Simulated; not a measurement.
# Monolayer DyClO: surface electronic structure

Aim: the bands that angle-resolved photoemission would see on monolayer DyClO, and the vacuum level. Spin–orbit coupling is left out of the bands unless a step names it.

Program: an electronic-structure code. Level of theory: DFT, LDA+U, plane-wave PAW, default files, scalar-relativistic. Results are calculated unless marked as measured.

In doubt: a part-filled 4f shell, where there is one, can sit in one of many states, so energies may not be the lowest and differences between runs may mislead; derivatives with an open 4f shell can jump between states, which bears on forces and vibrations.

## Step 1: The structure

Symmetry: R-3m, No. 166, trigonal system. Conventional cell: a = 3.789 Å, b = 3.789 Å, c = 28.367 Å, α = 90.00°, β = 90.00°, γ = 120.00°. Nearest to Dy lie 4 O at 2.26 to 2.27 Å and 3 Cl at 2.79 Å. Nearest to Cl lie 3 Dy at 2.79 Å. Nearest to O lie 4 Dy at 2.26 to 2.27 Å. Farther neighbours and most contacts between anions are not listed.

## Step 2: The crystal that the slab is cut from

The crystal itself, as given and without relaxation, is the reference for what the surface changes.

The input, input.yaml:

```yaml
crystal:
  lattice:
    - [1.8945970844, 1.0938461367, 9.4557488665]
    - [-1.8945970844, 1.0938461367, 9.4557488665]
    - [0.0, -2.1876922734, 9.4557488665]
  atoms:
    - { symbol: Dy, position: [0.78322372, 0.78322372, 0.78322372], spin: 5.0 }
    - { symbol: Dy, position: [0.21677628, 0.21677628, 0.21677628], spin: 5.0 }
    - { symbol: Cl, position: [0.61104489, 0.61104489, 0.61104489] }
    - { symbol: Cl, position: [0.38895511, 0.38895511, 0.38895511] }
    - { symbol: O, position: [0.86307583, 0.86307583, 0.86307583] }
    - { symbol: O, position: [0.13692417, 0.13692417, 0.13692417] }
magnetization:
  spin_polarized: true
kpoints:
  mp_grid: { grid: [8, 8, 8] }
scf:
  occupations: { method: fermi_dirac, width: 0.02 }
  n_extra_bands: 12
hamiltonian:
  xc: lda
  pseudopotentials: { kind: paw }
  hubbard: [{ species: Dy, l: f, u_eff: 6 }]
output:
  forces: true
  stress: true
  efg: { contact_densities: true }
  dos:
    projected: true
    de: 0.05
    e_range: [-30, 12]
    nscf_kmesh: { grid: [12, 12, 12] }
```

On the command line:

```console
$ dft run input.yaml --threads 4 --pin off --max-ram 12288MiB --backend cpu --events-out ev --progress --plain --runs-dir out
```

Numbers of over 12 decimals in the logs are rounded to 6 here.

Output:

```text
Warning: the band count 45 (scf.n_extra_bands) hosts the net moment |M| = 10.0000 μB (N_el = 66) but caps the reachable moment at 2·n_bands − N_el = 24.0000 μB, below the 46 bands that the automatic rule leaves for it — a moment growing past the seed, or the majority channel's smearing tail, pins there with fewer empty majority states than that count leaves; raise or omit scf.n_extra_bands unless the cap is intended
basis.fft_grid_basis auto: the FFT boxes are laid along the combinations [[1, 0, -1], [0, 1, -1], [0, 0, 1]] of the cell's own vectors, 3.789, 3.789 and 9.706 Å long. The dense box has 27×27×72 points. Along the cell's own vectors, as sized, it would have 72×72×72, 7.11 times as many. Of the 12 symmetry operations that the crystal satisfies within crystal.symmetry.tolerance (time reversal apart; of a slab, those that [...]
Dy: projections on atomic orbitals take those of the free atom [Kr 4d10] 4f10 5s2 5p6 5d0 6s2, of charge +0.00 (hamiltonian.pseudopotentials.projection_atoms); the dataset's partial waves leave at most 3.1e-4 of an orbital's norm unspanned inside its sphere
Cl: projections on atomic orbitals take those of the free atom [Ne] 3s2 3p5, of charge +0.00 (hamiltonian.pseudopotentials.projection_atoms); the dataset's partial waves leave at most 2.1e-7 of an orbital's norm unspanned inside its sphere
O: projections on atomic orbitals take those of the free atom [He] 2s2 2p4, of charge +0.00 (hamiltonian.pseudopotentials.projection_atoms); the dataset's partial waves leave at most 1.9e-8 of an orbital's norm unspanned inside its sphere
scf.n_extra_bands = 12 over 33 filled bands (N_el = 66.0): the run solves 45 bands
Dy: output.efg is read without spin–orbit coupling, which moves field gradients at and beside such atoms by some per cent and up to a factor of two; PAW files take it under magnetization.noncollinear and magnetization.spin_orbit
Engine: dft, x86_64-unknown-linux-gnu
Pseudopotentials: kind: paw
Pseudopotential: Dy, paw, valence charge 20, recommended cutoff 420 eV (normal), Dy.paw
Pseudopotential: Cl, paw, valence charge 7, recommended cutoff 420 eV (normal), Cl.paw
Pseudopotential: O, paw, valence charge 6, recommended cutoff 420 eV (normal), O.paw
Functional definition: SPW92
  exchange = slater_x
  correlation = pw_c
Crystal: 6 atoms, lattice volume = 117.576 Å³
Basis set: ecut = 420 eV, 2311 PW (Γ), FFT grids on a1−a3, a2−a3, a3
Bands: 48, of which v1, the nominal top of the filled ones, is band 33 counted from 1 (32 counted from 0)
Symmetry: 12 space group operations
Space group: R-3m (ITA 166), of the structure as read, at distance tolerance 4.9e-5 Å
Magnetic group: BNS 166.97 (UNI 1327), of the structure as read, at distance tolerance 4.9e-5 Å
k-points: 65 of 512
Non-local potential: Dy, projectors of the file, l = 0: 3, l = 1: 2, l = 2: 2, l = 3: 3
Non-local potential: Cl, projectors of the file, l = 0: 2, l = 1: 2, l = 2: 2
Non-local potential: O, projectors of the file, l = 0: 2, l = 1: 2, l = 2: 1
PAW form: soft (Blöchl's): semilocal exchange-correlation on the pseudo side does not see the compensation charge
PAW frozen core: Dy, regenerated for the run's functional, and the local potential with it (the file was generated under x = pbe(κ = 0.804, μ = 0.219515), c = pbe(β = 0.066725))
PAW frozen core: Cl, regenerated for the run's functional, and the local potential with it (the file was generated under x = pbe(κ = 0.804, μ = 0.219515), c = pbe(β = 0.066725))
PAW frozen core: O, regenerated for the run's functional, and the local potential with it (the file was generated under x = pbe(κ = 0.804, μ = 0.219515), c = pbe(β = 0.066725))
PAW one-centre angular grid: Dy, 590 points (default); XC on 64 Gauss nodes
PAW one-centre angular grid: Cl, 110 points (default); XC on 64 Gauss nodes
PAW one-centre angular grid: O, 110 points (default); XC on 64 Gauss nodes
Initial density: superposition of atomic densities (chi_scale 0.1, normalization cell, long waves kept (reshape's long-wave potential 0.89 eV rms))
Initial wavefunctions: pseudopotential atomic-orbital guess
Functional: x = slater, c = lda
SCF iter   1: F=—  HF=-23998.784517 eV  |F-HF|=—  |Δ(HF+E_count)|=         —  Δρ=5.84e-2 (↑5.84e-2 ↓4.94e-2)  dr2=6.06e1  dr2_m=4.68e-1  M=9.745 μB ∫|m|=9.745 μB  β_m=0.30  ethr=3.10e-3  ⟨swp⟩=5.8  Hψ=23045  notcnv=0  defer=165
preconditioner: auto → Kerker (q_TF=auto, 2.478 Å⁻¹)  [metal: Δε(μ)=0.005 eV  Ē_g=14.628 eV  σ=0.020 eV  W_gap=0.06  n_scr=36 (ndim 8)  ℏωp=27.0 eV  f_vac=0.094  D(μ)=1.91/eV (n_scr^D=4)]
spin=Collinear: Kerker preconditioning applied to the charge; magnetization (m = ρ↑ − ρ↓) channel mixes plain (no charge-response kernel on spin).
SCF iter   2: F=—  HF=-23994.093812 eV  |F-HF|=—  |Δ(HF+E_count)|=    4.69e0  Δρ=3.97e-2 (↑3.37e-2 ↓3.97e-2)  dr2=2.11e1  dr2_m=6.10e-1  M=10.000 μB ∫|m|=10.000 μB  β_m=0.47  ethr=3.10e-3  ⟨swp⟩=2.3  Hψ=11943  notcnv=0
SCF iter   3: F=—  HF=-23992.761302 eV  |F-HF|=—  |Δ(HF+E_count)|=    1.33e0  Δρ=1.79e-2 (↑1.67e-2 ↓1.79e-2)  dr2=6.32e0  dr2_m=1.75e-1  M=10.000 μB ∫|m|=10.058 μB  β_m=0.52  ethr=3.10e-3  ⟨swp⟩=2.1  Hψ=10876  notcnv=0  defer=2
SCF iter   4: F=—  HF=-23992.029553 eV  |F-HF|=—  |Δ(HF+E_count)|=   7.32e-1  Δρ=7.47e-3 (↑7.47e-3 ↓7.31e-3)  dr2=2.64e0  dr2_m=9.21e-3  M=10.000 μB ∫|m|=10.164 μB  β_m=0.57  ethr=3.10e-3  ⟨swp⟩=3.6  Hψ=11986  notcnv=0  defer=1
SCF iter   5: F=—  HF=-23991.702815 eV  |F-HF|=—  |Δ(HF+E_count)|=   3.27e-1  Δρ=7.77e-3 (↑6.22e-3 ↓7.77e-3)  dr2=1.66e0  dr2_m=1.99e-2  M=10.000 μB ∫|m|=10.181 μB  β_m=0.78  ethr=3.10e-3  ⟨swp⟩=2.6  Hψ=8693  notcnv=0
SCF iter   6: F=—  HF=-23991.363919 eV  |F-HF|=—  |Δ(HF+E_count)|=   3.39e-1  Δρ=4.93e-3 (↑4.32e-3 ↓4.93e-3)  dr2=4.39e-1  dr2_m=6.22e-4  M=10.000 μB ∫|m|=10.188 μB  β_m=0.83  ethr=2.52e-3  ⟨swp⟩=3.8  Hψ=9585  notcnv=0
SCF iter   7: F=—  HF=-23991.326350 eV  |F-HF|=—  |Δ(HF+E_count)|=   3.76e-2  Δρ=4.50e-3 (↑2.86e-3 ↓4.50e-3)  dr2=1.39e-1  dr2_m=2.25e-3  M=10.000 μB ∫|m|=10.174 μB  β_m=0.77  ethr=6.65e-4  ⟨swp⟩=3.4  Hψ=9500  notcnv=0
SCF iter   8: F=—  HF=-23991.320222 eV  |F-HF|=—  |Δ(HF+E_count)|=   6.13e-3  Δρ=2.08e-3 (↑1.20e-3 ↓2.08e-3)  dr2=2.27e-2  dr2_m=1.21e-3  M=10.000 μB ∫|m|=10.147 μB  β_m=0.88  ethr=2.11e-4  ⟨swp⟩=3.9  Hψ=11341  notcnv=0
SCF iter   9: F=—  HF=-23991.329543 eV  |F-HF|=—  |Δ(HF+E_count)|=   9.32e-3  Δρ=8.74e-4 (↑5.43e-4 ↓8.74e-4)  dr2=7.06e-3  dr2_m=1.44e-4  M=10.000 μB ∫|m|=10.122 μB  β_m=0.94  ethr=3.43e-5  ⟨swp⟩=3.8  Hψ=10797  notcnv=0  defer=2
SCF iter  10: F=—  HF=-23991.330664 eV  |F-HF|=—  |Δ(HF+E_count)|=   1.12e-3  Δρ=2.48e-4 (↑1.99e-4 ↓2.48e-4)  dr2=4.19e-4  dr2_m=2.47e-5  M=10.000 μB ∫|m|=10.103 μB  β_m=0.97  ethr=1.07e-5  ⟨swp⟩=3.8  Hψ=13411  notcnv=0
[...]
Bands: 45, of which v1, the nominal top of the filled ones, is band 33 counted from 1 (32 counted from 0)
Symmetry: 4 space group operations
k-points: 150 of 512
Initial density: handed on by an earlier stage of this run
SCF iter   1: F=—  HF=-23991.405027 eV  |F-HF|=—  |Δ(HF+E_count)|=         —  Δρ=1.97e-2 (↑1.94e-4 ↓1.97e-2)  dr2=6.66e-2  dr2_m=1.05e-1  M=10.000 μB ∫|m|=10.093 μB  ethr=1.52e-6  ⟨swp⟩=9.0  Hψ=80538  notcnv=0  defer=684
preconditioner: auto → Resta (q_TF=auto, 2.478 Å⁻¹)  ε∞=4.9  [insulator: Δε(μ)=3.897 eV  Ē_g=13.636 eV  σ=0.020 eV  W_gap=1.00  n_scr=36 (ndim 8)  ℏωp=27.0 eV  f_vac=0.129  D(μ)=0.00/eV (n_scr^D=0)  ε∞_Penn≈4.9]
spin=Collinear: Resta preconditioning applied to the charge; magnetization (m = ρ↑ − ρ↓) channel mixes plain (no charge-response kernel on spin).
SCF iter   2: F=—  HF=-23991.418965 eV  |F-HF|=—  |Δ(HF+E_count)|=   1.39e-2  Δρ=8.04e-4 (↑8.04e-4 ↓7.57e-4)  dr2=1.31e-3  dr2_m=7.69e-5  M=10.000 μB ∫|m|=10.105 μB  β_m=0.30  ethr=1.52e-6  ⟨swp⟩=4.8  Hψ=46017  notcnv=0
SCF iter   3: F=—  HF=-23991.418667 eV  |F-HF|=—  |Δ(HF+E_count)|=   2.98e-4  Δρ=5.27e-4 (↑5.27e-4 ↓3.37e-4)  dr2=2.45e-4  dr2_m=5.13e-5  M=10.000 μB ∫|m|=10.106 μB  β_m=0.43  ethr=1.52e-6  ⟨swp⟩=2.1  Hψ=20668  notcnv=0
SCF iter   4: F=—  HF=-23991.418618 eV  |F-HF|=—  |Δ(HF+E_count)|=         —  Δρ=2.30e-4 (↑2.30e-4 ↓1.56e-4)  dr2=2.67e-5  dr2_m=2.22e-5  M=10.000 μB ∫|m|=10.107 μB  β_m=0.43  ethr=3.72e-7  ⟨swp⟩=2.0  Hψ=19039  notcnv=0
Mixer restart at iter 4: flushing history
SCF iter   5: F=—  HF=-23991.418631 eV  |F-HF|=—  |Δ(HF+E_count)|=   1.26e-5  Δρ=1.42e-4 (↑1.42e-4 ↓1.25e-4)  dr2=8.71e-6  dr2_m=1.24e-5  M=10.000 μB ∫|m|=10.108 μB  β_m=0.60  ethr=4.05e-8  ⟨swp⟩=1.9  Hψ=19322  notcnv=0
SCF iter   6: F=—  HF=-23991.418658 eV  |F-HF|=—  |Δ(HF+E_count)|=   2.73e-5  Δρ=6.22e-5 (↑3.59e-5 ↓6.22e-5)  dr2=7.24e-6  dr2_m=5.70e-7  M=10.000 μB ∫|m|=10.109 μB  β_m=0.68  ethr=1.32e-8  ⟨swp⟩=2.0  Hψ=23488  notcnv=0
SCF iter   7: F=—  HF=-23991.418658 eV  |F-HF|=—  |Δ(HF+E_count)|=  3.57e-10  Δρ=2.77e-5 (↑2.75e-5 ↓2.77e-5)  dr2=2.37e-6  dr2_m=6.89e-8  M=10.000 μB ∫|m|=10.109 μB  β_m=0.63  ethr=1.10e-8  ⟨swp⟩=2.1  Hψ=23465  notcnv=0
SCF iter   8: F=—  HF=-23991.418657 eV  |F-HF|=—  |Δ(HF+E_count)|=   8.13e-7  Δρ=7.72e-6 (↑7.04e-6 ↓7.72e-6)  dr2=1.89e-7  dr2_m=5.30e-9  M=10.000 μB ∫|m|=10.109 μB  β_m=0.81  ethr=3.59e-9  ⟨swp⟩=2.0  Hψ=20262  notcnv=0
SCF iter   9: F=-23991.418657 eV  HF=-23991.418657 eV  |F-HF|=1.01e-9  |Δ(HF+E_count)|=   4.16e-8  Δρ=1.45e-6 (↑1.45e-6 ↓8.11e-7)  dr2=3.25e-9  dr2_m=3.52e-10  M=10.000 μB ∫|m|=10.109 μB  ethr=1.52e-10  ⟨swp⟩=6.2  Hψ=64017  notcnv=0
SCF 1 converged in 9 iterations: F = -23991.418657 eV  dr2 = 3.25e-9
  greatest PAW one-centre occupation: 1.000 electrons in one spin orbital (limit 2), on the Dy atom at site 1 (counted from 0), in its partial waves of l = 0
NSCF: frozen V_eff on 476 k-points
SCF converged after 20 iterations (11 of them in the search for the orbital order of the open f shells)
Magnetization: 10.0000 μB (38.0000 up, 28.0000 down)
Absolute magnetization: 10.1045 μB (∫|ρ↑−ρ↓|, with the PAW one-centre terms)
Spin contamination: 0.0099 ħ² per cell (⟨S²⟩ above its minimum at these occupations)
Per-site moments (μB) at R_I (Å): [(4.911897, 0.933363), (4.911897, 0.933363), (-0.00656216, 1.150124), (-0.00656216, 1.150124), (-0.012550, 0.933363), (-0.012550, 0.933363)]
Free energy (F): -23991.418657 eV
Harris-Foulkes:  -23991.418657 eV  (|F-HF|=1.01e-9)
Internal energy: -23991.418657 eV  (E = F + TS)
E sigma→0 (E₀):  -23991.418657 eV
Fermi energy:    8.314192 eV
--- Per-component energies (eV) ---
  E_band       = -238.643332
  E_kinetic    = 1425.855732
  E_local      = -12144.492923  (includes V_loc(G=0)·N_el)
  E_nonlocal   = 1672.576641
  E_hartree    = 5213.457451
  E_xc         = -731.456461
  E_vxc        = -864.069058  (∫ρ·V_xc dr)
  E_hubbard    = 0.540164  (on-site DFT+U / exact-exchange correction)
  E_vhub       = -53.085084  (the Hubbard potential's part of the band-sum identity)
  E_paw        = -14907.021420  (= ΣΔE_a)
  E_vpaw       = -702.344407  (= ΣTr[D̂ρ^β])
  E_aug_tail   = 0.005189  (compensation charges beyond the density's cutoff)
  E_ewald      = -4524.606898
  E_core_change = 3.723867  (= ΣΔE_core)
  E_smearing   = -0.000000  (= −TS)
  E_closure    = 0.000000  (closes the sum)
  Σ components = -23991.418657   (vs F -23991.418657, Δ=0.00e0)
--- Forces (eV/Å), atoms counted from 1 ---
  atom   1  Dy     0.00000000    -0.02092810     0.05243541
  atom   2  Dy     0.00000000     0.02092810    -0.05243541
  atom   3  Cl     0.00000000     0.00984819    -0.31245817
  atom   4  Cl     0.00000000    -0.00984819     0.31245817
  atom   5  O      0.00000000    -0.00592081    -0.04022026
  atom   6  O      0.00000000     0.00592081     0.04022026
  max |Σ_I F_I| component: 3.47e-18 eV/Å
--- Stress (GPa, compression-positive) ---
       -3.677049      -0.000000       0.000000
       -0.000000      -4.090969       0.152554
        0.000000       0.152373      -3.747731
  P = ⅓ Tr σ = -3.8386 GPa (-38.386 kbar)
--- PAW observables at the nuclei: V_zz in 10²¹ V/m², potentials from the cell's mean, atoms counted from 1 ---
  atom   1  Dy V_zz =    -5.251313   η = 0.7261   by run symmetry: allowed
            electrostatic potential = -12349.798255 V   contact ρ = 4661603.939406 e/Å³   contact ρ_s (e/Å³): all electrons +1.259480, valence +39.919472
  atom   2  Dy V_zz =    -5.251313   η = 0.7261   by run symmetry: allowed
            electrostatic potential = -12349.798255 V   contact ρ = 4661603.939406 e/Å³   contact ρ_s (e/Å³): all electrons +1.259480, valence +39.919472
  atom   3  Cl V_zz =    +0.929673   η = 0.3100   by run symmetry: allowed
            electrostatic potential = -1778.769492 V   contact ρ = 23905.392521 e/Å³   contact ρ_s (e/Å³): all electrons -0.043696, valence -0.048356
  atom   4  Cl V_zz =    +0.929673   η = 0.3100   by run symmetry: allowed
            electrostatic potential = -1778.769492 V   contact ρ = 23905.392521 e/Å³   contact ρ_s (e/Å³): all electrons -0.043696, valence -0.048356
  atom   5  O  V_zz =    -1.359632   η = 0.1158   by run symmetry: allowed
            electrostatic potential = -623.818583 V   contact ρ = 2124.565900 e/Å³   contact ρ_s (e/Å³): all electrons -0.164508, valence -0.189094
  atom   6  O  V_zz =    -1.359632   η = 0.1158   by run symmetry: allowed
            electrostatic potential = -623.818583 V   contact ρ = 2124.565900 e/Å³   contact ρ_s (e/Å³): all electrons -0.164508, valence -0.189094
--- Band table (eV; the first three rows and the last of 300) ---
  k-point 0 ↑: bands = [... 29 lower, 4.1055, 4.1231, 4.5402, 4.8290, 6.0648, 6.0816, 6.1031, 6.1210, ... 8 higher]
  k-point 1 ↑: bands = [... 29 lower, 3.8940, 4.3057, 4.6261, 5.1802, 5.6481, 5.8649, 5.9196, 6.0764, ... 8 higher]
  k-point 2 ↑: bands = [... 29 lower, 3.8816, 4.4254, 4.7611, 4.8583, 5.4523, 5.6254, 5.8641, 5.9225, ... 8 higher]
  k-point 149 ↓: bands = [... 29 lower, 10.2715, 10.4639, 10.5037, 10.5195, 10.5240, 10.7651, 10.8205, 10.8458, ... 8 higher]
Occupation matrices written to <dir>
```

Run time: 48 s. Hardware: 4 threads of AMD EPYC 9R45 (Zen 5), shared host; peak memory 3.5 GiB.

In the SCF lines HF is the Harris–Foulkes energy and dr2 the Hartree energy of the density residual, in eV; the loop may stop once dr2 is under the threshold and the program's other checks hold. Hψ counts applications of the Hamiltonian.

This step gave:

- free energy: -23991.4187 eV
- Fermi energy: 8.314 eV
- magnetization: 10 μB
- absolute magnetization: 10.10 μB
- site moments: 4.912, 4.912, -0.006562, -0.006562, -0.01255, -0.01255 μB
- symmetry operations: 4
- pressure: -3.839 GPa
- gap on the k-mesh: 3.667 eV
- zero of energy: valence-band maximum
- share of occupied states in no projected shell: 0.0032 of the occupied states in the window

The spectra weight each projected shell by its atomic cross section (Dirac–Hartree–Slater) and angular factor, for linear light with the analyser at 0° from the polarisation. Broadening, on top of any smearing of the DOS itself: a Gaussian of 0.1 eV and a Lorentzian of 0.05 eV plus 0.05 times the binding energy (full widths), Fermi edge at 77 K. Curves are cut 10 eV under the photon energy, above any shell that the free atom's threshold puts out of reach, or at the lower edge of the window: 11.2 eV at 21.2 eV, 23.4 eV at 100 eV, 23.4 eV at 1486.7 eV and 23.4 eV at 5950 eV. Dipole terms alone, which is rough above 3 keV; no background, satellites or final-state effects.

How the area divides among the shells (%):

```
shell  21.2 eV  100 eV  1486.7 eV  5950 eV
Dy 5p      0.0     2.5       25.0     72.2
Dy 5d      7.4     0.5        2.1      2.2
Dy 4f      4.8    51.7       58.0     10.2
Cl 3s      0.0     4.3        6.1      9.7
Cl 3p     55.0    11.8        4.0      1.3
 O 2s      0.0     7.8        4.1      3.6
 O 2p     32.7    21.4        0.4      0.1
```

Cross sections used, in Mb an electron:

```
shell  21.2 eV  100 eV  1486.7 eV  5950 eV
Dy 5p        -   0.061     0.0019   1.2e-4
Dy 5d      2.4   0.015     5.2e-4   1.3e-5
Dy 4f     0.14    0.68     0.0034   1.6e-5
Cl 3s        -    0.13     0.0012   4.5e-5
Cl 3p      2.7    0.15     3.8e-4   4.0e-6
 O 2s        -    0.26     9.4e-4   1.8e-5
 O 2p      2.7    0.29     6.3e-5   3.1e-7
```

At this lattice the functional leaves a pressure of -3.8 GPa, which narrows the bands against the functional's own equilibrium.

(Part 1 of 4 ends here.)

[Logs are printed without paths, hosts, clocks, repeated set-up lines and the standing remarks that a program may print on its own settings, such as how far it seeks lower states.]

[Hosts, paths, dates, database ids (printed as entryN), source tags and the programs' standing remarks are cut or masked in the printed files.]

[Maps of the electrostatic potential energy from the program leave out the sawtooth potential of an applied field or a dipole correction, so their vacuum need not be flat; work functions include it.]
